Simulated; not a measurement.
# H_i (bond centre, by S) (0) in a 72-atom cell of CdS (P6_3mc)

Wanted: the geometry of H_i (bond centre, by S) at charge 0 in CdS (P6_3mc), and the states that it brings. We take a cell of 72 host atoms with 1 H put in.

Program: an electronic-structure code. Level of theory: plane-wave PAW DFT, r2SCAN; relaxation and single points of a defect supercell. Results are calculated unless marked as measured.

## (1) Set-up

The cell holds 73 atoms: 36 Cd, 36 S and 1 H. Cell: a = 12.492 Å, b = 12.492 Å, c = 13.535 Å, α = 90.0°, β = 90.0°, γ = 120.0°. It derives from CdS (space group P6_3mc). Nearest the centre at fractional (0.500, 0.333, 0.469): H73 at 0.00 Å, Cd30 at 1.27 Å, S35 at 1.27 Å, S32 at 3.20 Å, Cd33 at 3.20 Å, S27 at 3.21 Å, S3 at 3.21 Å, Cd62 at 3.21 Å.

The host's dielectric constants go in as inputs: (6.29, 6.29, 6.38) for the electrons alone, (9.82, 9.82, 10.49) with the ions, computed on the host (DFPT, PBEsol, on the r2SCAN cell), and a cell off the functional's own equilibrium shifts the ionic part.

The cell's shortest repeat is 12.5 Å.

The run is spin-polarised, with the moment locked to 1 μB.

## (2) Relaxing the atoms, r2SCAN

Random displacements of about 0.05 Å break the site symmetry at the start, so that the relaxation can reach a distorted minimum if there is one. Forces are taken at one point at (¼, ¼, ¼). The electron count is odd, so at least one spin is unpaired; this run locks the moment at 1 μB.

Input file q0_M1.relax/input.yaml:

```yaml
crystal:
  lattice:
    - [12.49167632, -9.0e-08, 0.0]
    - [-6.24583809, 10.81810907, 0.0]
    - [0.0, 0.0, 13.53501317]
  atoms:
    - { symbol: Cd, position: [0.22222222, 0.11111111, 0.25005262] }
    - { symbol: Cd, position: [0.11111111, 0.22222222, 5.262e-05] }
    - { symbol: S, position: [0.22222222, 0.11111111, 0.43844738] }
    - { symbol: S, position: [0.11111111, 0.22222222, 0.18844738] }
    - { symbol: Cd, position: [0.22222222, 0.11111111, 0.75005262] }
    - { symbol: Cd, position: [0.11111111, 0.22222222, 0.50005262] }
    - { symbol: S, position: [0.22222222, 0.11111111, 0.93844738] }
    - { symbol: S, position: [0.11111111, 0.22222222, 0.68844738] }
    - { symbol: Cd, position: [0.22222222, 0.44444444, 0.25005262] }
    - { symbol: Cd, position: [0.11111111, 0.55555556, 5.262e-05] }
    - { symbol: S, position: [0.22222222, 0.44444444, 0.43844738] }
    - { symbol: S, position: [0.11111111, 0.55555556, 0.18844738] }
    - { symbol: Cd, position: [0.22222222, 0.44444444, 0.75005262] }
    - { symbol: Cd, position: [0.11111111, 0.55555556, 0.50005262] }
    - { symbol: S, position: [0.22222222, 0.44444444, 0.93844738] }
    - { symbol: S, position: [0.11111111, 0.55555556, 0.68844738] }
    - { symbol: Cd, position: [0.22222222, 0.77777778, 0.25005262] }
    - { symbol: Cd, position: [0.11111111, 0.88888889, 5.262e-05] }
    - { symbol: S, position: [0.22222222, 0.77777778, 0.43844738] }
    - { symbol: S, position: [0.11111111, 0.88888889, 0.18844738] }
    - { symbol: Cd, position: [0.22222222, 0.77777778, 0.75005262] }
    - { symbol: Cd, position: [0.11111111, 0.88888889, 0.50005262] }
    - { symbol: S, position: [0.22222222, 0.77777778, 0.93844738] }
    - { symbol: S, position: [0.11111111, 0.88888889, 0.68844738] }
    - { symbol: Cd, position: [0.55555556, 0.11111111, 0.25005262] }
    - { symbol: Cd, position: [0.44444444, 0.22222222, 5.262e-05] }
    - { symbol: S, position: [0.55555556, 0.11111111, 0.43844738] }
    - { symbol: S, position: [0.44444444, 0.22222222, 0.18844738] }
    - { symbol: Cd, position: [0.55555556, 0.11111111, 0.75005262] }
    - { symbol: Cd, position: [0.44444444, 0.22222222, 0.50005262] }
    - { symbol: S, position: [0.55555556, 0.11111111, 0.93844738] }
    - { symbol: S, position: [0.44444444, 0.22222222, 0.68844738] }
    - { symbol: Cd, position: [0.55555556, 0.44444444, 0.25005262] }
    - { symbol: Cd, position: [0.44444444, 0.55555556, 5.262e-05] }
    - { symbol: S, position: [0.55555556, 0.44444444, 0.43844738] }
    - { symbol: S, position: [0.44444444, 0.55555556, 0.18844738] }
    - { symbol: Cd, position: [0.55555556, 0.44444444, 0.75005262] }
    - { symbol: Cd, position: [0.44444444, 0.55555556, 0.50005262] }
    - { symbol: S, position: [0.55555556, 0.44444444, 0.93844738] }
    - { symbol: S, position: [0.44444444, 0.55555556, 0.68844738] }
    - { symbol: Cd, position: [0.55555556, 0.77777778, 0.25005262] }
    - { symbol: Cd, position: [0.44444444, 0.88888889, 5.262e-05] }
    - { symbol: S, position: [0.55555556, 0.77777778, 0.43844738] }
    - { symbol: S, position: [0.44444444, 0.88888889, 0.18844738] }
    - { symbol: Cd, position: [0.55555556, 0.77777778, 0.75005262] }
    - { symbol: Cd, position: [0.44444444, 0.88888889, 0.50005262] }
    - { symbol: S, position: [0.55555556, 0.77777778, 0.93844738] }
    - { symbol: S, position: [0.44444444, 0.88888889, 0.68844738] }
    - { symbol: Cd, position: [0.88888889, 0.11111111, 0.25005262] }
    - { symbol: Cd, position: [0.77777778, 0.22222222, 5.262e-05] }
    - { symbol: S, position: [0.88888889, 0.11111111, 0.43844738] }
    - { symbol: S, position: [0.77777778, 0.22222222, 0.18844738] }
    - { symbol: Cd, position: [0.88888889, 0.11111111, 0.75005262] }
    - { symbol: Cd, position: [0.77777778, 0.22222222, 0.50005262] }
    - { symbol: S, position: [0.88888889, 0.11111111, 0.93844738] }
    - { symbol: S, position: [0.77777778, 0.22222222, 0.68844738] }
    - { symbol: Cd, position: [0.88888889, 0.44444444, 0.25005262] }
    - { symbol: Cd, position: [0.77777778, 0.55555556, 5.262e-05] }
    - { symbol: S, position: [0.88888889, 0.44444444, 0.43844738] }
    - { symbol: S, position: [0.77777778, 0.55555556, 0.18844738] }
    - { symbol: Cd, position: [0.88888889, 0.44444444, 0.75005262] }
    - { symbol: Cd, position: [0.77777778, 0.55555556, 0.50005262] }
    - { symbol: S, position: [0.88888889, 0.44444444, 0.93844738] }
    - { symbol: S, position: [0.77777778, 0.55555556, 0.68844738] }
    - { symbol: Cd, position: [0.88888889, 0.77777778, 0.25005262] }
    - { symbol: Cd, position: [0.77777778, 0.88888889, 5.262e-05] }
    - { symbol: S, position: [0.88888889, 0.77777778, 0.43844738] }
    - { symbol: S, position: [0.77777778, 0.88888889, 0.18844738] }
    - { symbol: Cd, position: [0.88888889, 0.77777778, 0.75005262] }
    - { symbol: Cd, position: [0.77777778, 0.88888889, 0.50005262] }
    - { symbol: S, position: [0.88888889, 0.77777778, 0.93844738] }
    - { symbol: S, position: [0.77777778, 0.88888889, 0.68844738] }
    - { symbol: H, position: [0.5, 0.333333, 0.46925] }
  host:
    repeats: [3, 3, 2]
    atoms:
      - { symbol: Cd, position: [0.66666667, 0.33333333, 0.50010523] }
      - { symbol: Cd, position: [0.33333333, 0.66666667, 0.00010523] }
      - { symbol: S, position: [0.66666667, 0.33333333, 0.87689477] }
      - { symbol: S, position: [0.33333333, 0.66666667, 0.37689477] }
basis:
  ecutwfc: 500
  xc_grid: 2
hamiltonian:
  xc: r2scan
  pseudopotentials: { kind: paw, paw: { folder: soft_1 } }
kpoints:
  mp_grid: { grid: [1, 1, 1], shift: [0.25, 0.25, 0.25] }
magnetization:
  spin_polarized: true
  initial_magnetization: 1
  spin_locking: { lock_magnetization: hard }
scf:
  occupations: { method: fixed }
  max_iter: 80
output:
  forces: true
  charged_corrections:
    epsilon: [6.29, 6.29, 6.38]
    static_epsilon: [9.82, 9.82, 10.49]
    defect_position: [0.5, 0.333333, 0.46925]
relax:
  f_tol: 0.02
  max_steps: 80
  random_displacement: { amplitude: 0.05, seed: 3055 }
checkpoint:
  write: "../q0_M1.relax.run"
  compress: false
  write_wavefunctions: true
  write_every: 100000
```

Started as:

```
$ dft run input.yaml --threads 9 --pin off --max-ram 37683MiB --backend cuda --events-out ev --progress --plain --runs-dir out
```

Numbers of over 12 decimals in the logs are rounded to 6 here.

Log:

```text
[... repeated set-up lines and file paths are left out, and long positions are rounded to six places ...]
Warning: This run holds its total moment fixed (magnetization.spin_locking.lock_magnetization: hard) and mixes its density by anderson or broyden (scf.mixing.algorithm, typed or taken by auto). [...]
Engine: dft, x86_64-unknown-linux-gnu
Pseudopotentials: kind: paw
Pseudopotential: Cd, paw, valence charge 20, recommended cutoff 500 eV (meta_gga), soft_1/Cd.paw
Pseudopotential: S, paw, valence charge 6, recommended cutoff 500 eV (meta_gga), soft_1/S.paw
Pseudopotential: H, paw, valence charge 1, recommended cutoff 500 eV (meta_gga), soft_1/H.paw
Functional definition: r2SCAN
  parameter k0 = 0.174
  parameter k1 = 0.065
  parameter a1 = 4.9479
  exchange = r2scan_x(k0 = k0, k1 = k1, a1 = a1)
  correlation = r2scan_c
device memory: the entry about to start is reckoned to put 13.9 GiB on a device that reports 50.9 GiB free
GPU FFT provider: cuFFT
GPU libraries: cuBLAS 13.8.2, cuFFT 12.4.0, cuSOLVER 12.3.4
Crystal: 73 atoms, lattice volume = 1829.072 Å³
Basis set: ecut = 500 eV, 46549 PW (Γ), exchange–correlation on 192×192×200 points (8 copies of the dense FFT grid, shifted against one another)
Bands: 563, of which v1, the nominal top of the filled ones, is band 469 counted from 1 (468 counted from 0)
Symmetry: 1 space group operations
k-points: 1
Non-local potential: Cd, projectors of the file, l = 0: 3, l = 1: 2, l = 2: 2, l = 3: 1
Non-local potential: S, projectors of the file, l = 0: 2, l = 1: 2, l = 2: 1
Non-local potential: H, projectors of the file, l = 0: 2, l = 1: 1
PAW form: soft (Blöchl's): semilocal exchange-correlation on the pseudo side does not see the compensation charge
PAW frozen core: Cd, regenerated for the run's functional (the file was generated under x = pbe(κ = 0.804, μ = 0.219515), c = pbe(β = 0.066725))
PAW frozen core: S, regenerated for the run's functional (the file was generated under x = pbe(κ = 0.804, μ = 0.219515), c = pbe(β = 0.066725))
PAW one-centre angular grid: Cd, 590 points (default); XC on 160 Gauss nodes
PAW one-centre angular grid: S, 302 points (default); XC on 160 Gauss nodes
PAW one-centre angular grid: H, 302 points (default); XC on 160 Gauss nodes
Initial density: superposition of atomic densities (chi_scale 0.1, normalization cell, long waves kept (reshape's long-wave potential 0.02 eV rms))
Starting moments: Σ|m| = 1 μB on 73 of 73 sites
Initial wavefunctions: pseudopotential atomic-orbital guess
GPU buffer pool allocated for 921600 grid points (all kernels)
GPU transforms: local potential and band sums: pruned to the plane-wave sphere, on 96×96×100
Functional: x = r2scan, c = r2scan; τ floored in thin density (d = 2e-4 eV/Å³)
iter 1 solved again at ethr=1.65e-3 eV; its pass at ethr=3.10e-3 eV (dr2=1.55e1 eV) is discarded
SCF iter   1: F=—  HF=-330333.997707 eV  |F-HF|=—  |Δ(HF+E_count)|=         —  Δρ=1.63e-2 (↑1.55e-2 ↓1.63e-2)  dr2=1.55e1  dr2_τ=1.65e-1  dr2_m=5.71e-3  M=1.000 μB ∫|m|=1.000 μB  β_m=1.20  ethr=1.65e-3  ⟨swp⟩=1.0  Hψ=4916  notcnv=0  defer=180
preconditioner: auto → Resta (q_TF=auto, 2.440 Å⁻¹)  ε∞=4.3  [insulator: Δε(μ)=0.537 eV  Ē_g=12.266 eV  n_scr=442 (ndim 8)  ℏωp=22.1 eV  f_vac=0.078  ε∞_Penn≈4.3]
spin=Collinear: Resta preconditioning applied to the charge; magnetization (m = ρ↑ − ρ↓) channel mixes plain (no charge-response kernel on spin).
SCF iter   2: F=—  HF=-330333.482516 eV  |F-HF|=—  |Δ(HF+E_count)|=   5.15e-1  Δρ=1.09e-2 (↑1.09e-2 ↓1.09e-2)  dr2=7.09e0  dr2_τ=1.15e-1  dr2_m=5.20e-4  M=1.000 μB ∫|m|=1.032 μB  β_m=1.20  ethr=1.65e-3  ⟨swp⟩=2.0  Hψ=953  notcnv=0  defer=183  κ⁻¹=1.0e0(r=1)
SCF iter   3: F=—  HF=-330333.833361 eV  |F-HF|=—  |Δ(HF+E_count)|=   3.51e-1  Δρ=4.45e-3 (↑4.45e-3 ↓4.34e-3)  dr2=1.18e0  dr2_τ=8.39e-3  dr2_m=9.90e-4  M=1.000 μB ∫|m|=1.088 μB  β_m=1.20  ethr=7.57e-4  ⟨swp⟩=3.0  Hψ=1722  notcnv=0  defer=185  κ⁻¹=6.2e-2(r=2)
SCF iter   4: F=—  HF=-330333.956926 eV  |F-HF|=—  |Δ(HF+E_count)|=   1.24e-1  Δρ=2.24e-3 (↑2.16e-3 ↓2.24e-3)  dr2=3.24e-1  dr2_τ=1.76e-3  dr2_m=1.98e-4  M=1.000 μB ∫|m|=1.086 μB  β_m=1.20  ethr=1.26e-4  ⟨swp⟩=3.0  Hψ=1756  notcnv=0  defer=185  κ⁻¹=2.0e-2(r=3)
SCF iter   5: F=—  HF=-330334.014449 eV  |F-HF|=—  |Δ(HF+E_count)|=   5.75e-2  Δρ=7.59e-4 (↑7.52e-4 ↓7.59e-4)  dr2=4.30e-2  dr2_τ=3.72e-4  dr2_m=7.14e-4  M=1.000 μB ∫|m|=1.078 μB  β_m=1.20  ethr=3.46e-5  ⟨swp⟩=3.0  Hψ=1603  notcnv=0  defer=185  κ⁻¹=2.1e-3(r=4)
SCF iter   6: F=—  HF=-330334.015005 eV  |F-HF|=—  |Δ(HF+E_count)|=   5.56e-4  Δρ=5.44e-4 (↑5.44e-4 ↓5.43e-4)  dr2=2.14e-2  dr2_τ=1.81e-4  dr2_m=1.98e-5  M=1.000 μB ∫|m|=1.077 μB  β_m=1.20  ethr=4.59e-6  ⟨swp⟩=3.0  Hψ=1754  notcnv=0  defer=185  κ⁻¹=5.9e-4(r=5)
SCF iter   7: F=—  HF=-330334.016045 eV  |F-HF|=—  |Δ(HF+E_count)|=   1.04e-3  Δρ=2.29e-4 (↑2.29e-4 ↓1.88e-4)  dr2=3.61e-3  dr2_τ=5.77e-5  dr2_m=1.76e-4  M=1.000 μB ∫|m|=1.075 μB  β_m=1.20  ethr=2.28e-6  ⟨swp⟩=3.0  Hψ=2431  notcnv=0  defer=185  κ⁻¹=1.5e-4(r=6)
SCF iter   8: F=—  HF=-330334.037803 eV  |F-HF|=—  |Δ(HF+E_count)|=   2.18e-2  Δρ=1.71e-4 (↑1.71e-4 ↓1.46e-4)  dr2=2.05e-3  dr2_τ=1.77e-5  dr2_m=3.35e-5  M=1.000 μB ∫|m|=1.077 μB  β_m=1.20  ethr=3.85e-7  ⟨swp⟩=2.0  Hψ=1688  notcnv=0  defer=185  κ⁻¹=3.7e-5(r=7)
[...]
relax step   4: F+E_penalty+E_count = -330338.77872532 eV  Δ(F+E_penalty+E_count) = -2.727e-1 eV  max|allowed force component| = 1.311e-1 eV/Å  Δτ_max = 0.1988 Å  (7 SCF iters, dr2 threshold 1.00e-4 eV, accepted)
relax step   5: F+E_penalty+E_count = -330338.79807825 eV  Δ(F+E_penalty+E_count) = -1.935e-2 eV  max|allowed force component| = 6.845e-2 eV/Å  Δτ_max = 0.0656 Å  (9 SCF iters, dr2 threshold 1.07e-6 eV, accepted)
relax step   6: F+E_penalty+E_count = -330338.79461954 eV  Δ(F+E_penalty+E_count) = +3.459e-3 eV  max|allowed force component| = 1.501e-1 eV/Å  Δτ_max = 0.1729 Å  (13 SCF iters, rejected (line search))
relax step   7: F+E_penalty+E_count = -330338.80740076 eV  Δ(F+E_penalty+E_count) = -9.323e-3 eV  max|allowed force component| = 3.108e-2 eV/Å  Δτ_max = 0.0865 Å  (12 SCF iters, accepted)
[...]
relax step   8: F+E_penalty+E_count = -330338.80803075 eV  Δ(F+E_penalty+E_count) = -6.300e-4 eV  max|allowed force component| = 1.145e-2 eV/Å  Δτ_max = 0.0201 Å  (9 SCF iters, accepted)
NSCF: frozen V_eff on 1 k-points
the band table was solved once a step of the walk had ended and its energy, with any forces and stress, was formed, with the checks that follow a solve (5562 applications of the Hamiltonian). They found nothing against the state; [...]
iter 1 solved again at ethr=3.50e-12 eV; its pass at ethr=3.10e-3 eV (dr2=3.28e-8 eV) is discarded
SCF iter   1: F=—  HF=-330338.808031 eV  |F-HF|=—  |Δ(HF+E_count)|=         —  Δρ=6.14e-7 (↑6.14e-7 ↓5.87e-7)  dr2=3.27e-8  dr2_τ=1.44e-10  dr2_m=1.70e-10  M=1.000 μB ∫|m|=1.142 μB  β_m=1.20  ethr=3.50e-12  ⟨swp⟩=2.0  Hψ=4065  notcnv=0
SCF iter   2: F=-330338.808031 eV  HF=-330338.808031 eV  |F-HF|=1.06e-8  |Δ(HF+E_count)|=   5.94e-9  Δρ=4.54e-7 (↑4.54e-7 ↓4.53e-7)  dr2=1.91e-8  dr2_τ=8.24e-11  dr2_m=1.08e-11  M=1.000 μB ∫|m|=1.142 μB  ethr=3.49e-12  ⟨swp⟩=3.0  Hψ=2395  notcnv=0
SCF 9 converged in 2 iterations: F = -330338.808031 eV  dr2 = 1.91e-8
NSCF: frozen V_eff on 1 k-points
the band table was solved once a step of the walk had ended and its energy, with any forces and stress, was formed, with the checks that follow a solve (4064 applications of the Hamiltonian). They found nothing against the state; [...]
SCF converged after 2 iterations
Stability not checked: this state was not tested for a lower state beside it, because the mixer in use, unlike msr1, does not test its closes by its own steps (another_mixer; see scf.mixing.algorithm and scf.lower_state_search)
Magnetization: 1.0000 μB (469.0000 up, 468.0000 down)
Absolute magnetization: 1.1575 μB (∫|ρ↑−ρ↓|, with the PAW one-centre terms)
Spin contamination: 0.0043 ħ² per cell (⟨S²⟩ above its minimum at these occupations)
Per-site moments (μB) at R_I (Å): [(0.000219015, 1.048053), (0.00028629, 1.047156), (0.043893, 1.038376), [... 70 left out ...]
Free energy (F): -330338.808031 eV
Harris-Foulkes:  -330338.808031 eV  (|F-HF|=1.06e-8)
Internal energy: -330338.808031 eV  (E = F + TS)
E sigma→0 (E₀):  -330338.808031 eV
Fermi energy:    8.349546 (↑ 8.349546, ↓ 6.113371) eV
--- Per-component energies (eV) ---
  E_band       = -19460.946948
  E_kinetic    = 19660.815317
  E_local      = -147058.120479  (includes V_loc(G=0)·N_el)
  E_nonlocal   = 5611.074756
  E_hartree    = 66936.325696
  E_xc         = -8376.332267
  E_vxc        = -11010.864335  (∫ρ·V_xc dr)
  E_paw        = -170601.437486  (= ΣΔE_a)
  E_vpaw       = -21224.042972  (= ΣTr[D̂ρ^β])
  E_aug_tail   = 0.000286  (compensation charges beyond the density's cutoff)
  E_vtau       = 687.539263  (kinetic-family band-sum trace: ∫τ·v_τ [+ j·A + Jᵃ·Aᵃ] dr)
  E_ewald      = -96486.850721
  E_core_change = -24.283133  (= ΣΔE_core)
  E_smearing   = -0.000000  (= −TS)
  E_closure    = -0.000000  (closes the sum)
  Σ components = -330338.808031   (vs F -330338.808031, Δ=0.00e0)
--- Forces (eV/Å), atoms counted from 1 ---
  atom   1  Cd    -0.00473936    -0.00278577    -0.00330200
  atom   2  Cd    -0.00577819     0.00309971     0.00167304
  atom   3  S     -0.00107057    -0.00072617    -0.00172130
  [... 23 atoms left out ...]
  atom  27  S      0.00350242    -0.00387075    -0.00362601
  atom  28  S     -0.00028425     0.00455648    -0.00519334
  [... 1 atom left out ...]
  atom  30  Cd    -0.00027759    -0.00250894     0.00411492
  [... 1 atom left out ...]
  atom  32  S      0.00182376    -0.00274568     0.00650075
  atom  33  Cd    -0.00110931    -0.00587581    -0.00444232
  [... 1 atom left out ...]
  atom  35  S      0.00470199     0.01145843     0.00128818
  [... 2 atoms left out ...]
  atom  38  Cd    -0.00466466     0.00065473     0.00340576
  [... 23 atoms left out ...]
  atom  62  Cd     0.00514668     0.00300736     0.00210910
  [... 10 atoms left out ...]
  atom  73  H     -0.00498912    -0.00138274    -0.00444762
  max |Σ_I F_I| component: 2.23e-2 eV/Å
--- Band table (eV) ---
  k-point 0 ↑: bands = ["-97.7770", "-97.7697", "-97.7594", "-97.7352", [... 555 left out ...] "13.7928", "13.8102", "13.8216", "13.8381"]
  k-point 0 ↓: bands = ["-97.7771", "-97.7694", "-97.7580", "-97.7351", [... 555 left out ...] "13.8056", "13.8182", "13.8337", "13.8565"]
--- Relaxed structure (8 steps of the walk, 7 accepted, 0 SCFs on fresh bases) ---
  F+E_penalty+E_count = -330338.80803075 eV   max|allowed force component| = 1.145e-2 eV/Å
  atoms:
    - { symbol: Cd, position: [0.222575, 0.110559, 0.249971] }
    - { symbol: Cd, position: [0.108027, 0.221310, 0.001430] }
    - { symbol: S, position: [0.219088, 0.109203, 0.437758] }
    [... 23 atoms left out ...]
    - { symbol: S, position: [0.554033, 0.107303, 0.437684] }
    - { symbol: S, position: [0.445004, 0.223637, 0.188767] }
    [... 1 atom left out ...]
    - { symbol: Cd, position: [0.436938, 0.207836, 0.511070] }
    [... 1 atom left out ...]
    - { symbol: S, position: [0.438595, 0.212064, 0.699797] }
    - { symbol: Cd, position: [0.557915, 0.449104, 0.234180] }
    [... 1 atom left out ...]
    - { symbol: S, position: [0.584573, 0.506121, 0.417981] }
    [... 2 atoms left out ...]
    - { symbol: Cd, position: [0.439223, 0.566704, 0.501806] }
    [... 23 atoms left out ...]
    - { symbol: Cd, position: [0.790700, 0.566986, 0.501550] }
    [... 10 atoms left out ...]
    - { symbol: H, position: [0.524451, 0.377545, 0.462437] }
```

It took 39 s on 1 × NVIDIA H100 80GB HBM3 with 9 threads of AMD EPYC 7R13 (Zen 3), shared host; peak memory 4.8 GiB; 76 s of CPU time.

The steps of the relaxation:

```
step  energy less that of the first step (eV)  largest force component (eV/Å)
   1                                   0.0000                         15.0153
   2                                  -3.3484                          5.6849
   3                                  -4.4673                          1.5628
   4                                  -4.7400                          0.1311
   5                                  -4.7594                          0.0685
   6                                  -4.7559                          0.1501
   7                                  -4.7687                          0.0311
   8                                  -4.7693                          0.0114
```

Relaxation step 6 was tried and not accepted.

The atoms that moved most (Å, from the sites as typed, ahead of the random displacement, the mean shift of all atoms taken out):

```
atom      dx      dy      dz  length
 S35  -0.014   0.665  -0.275   0.720
 H73   0.039   0.476  -0.090   0.486
Cd30   0.005  -0.158   0.152   0.219
Cd33   0.010   0.049  -0.212   0.218
 S32   0.000  -0.112   0.156   0.192
Cd38  -0.126   0.119   0.026   0.175
Cd62   0.099   0.122   0.023   0.159
Cd29   0.041  -0.071   0.070   0.108
```

The largest force component ends at 0.0114 eV/Å, within the tolerance of 0.02 eV/Å. The energy fell by 4.77 eV, counted from the randomly displaced start.

Neighbours of H73 at the end:

```csv
atom,distance (Å)
S35,1.516
Cd30,1.951
Cd62,3.012
Cd38,3.085
Cd33,3.185
S27,3.591
S3,3.621
S32,3.678
```

(Part 1 of 2 ends here.)

[Logs are printed without paths, hosts, clocks, repeated set-up lines and the standing remarks that a program may print on its own settings, such as how far it seeks lower states.]

[Hosts, paths, dates, database ids (printed as entryN), source tags and the programs' standing remarks are cut or masked in the printed files.]

[A defect's name tells the site on which it was built; relaxed atoms can leave that site.]

[For some hosts the program warned that the k-mesh of the response run may be too coarse for force constants and the static dielectric constant; such warnings are not shown here.]
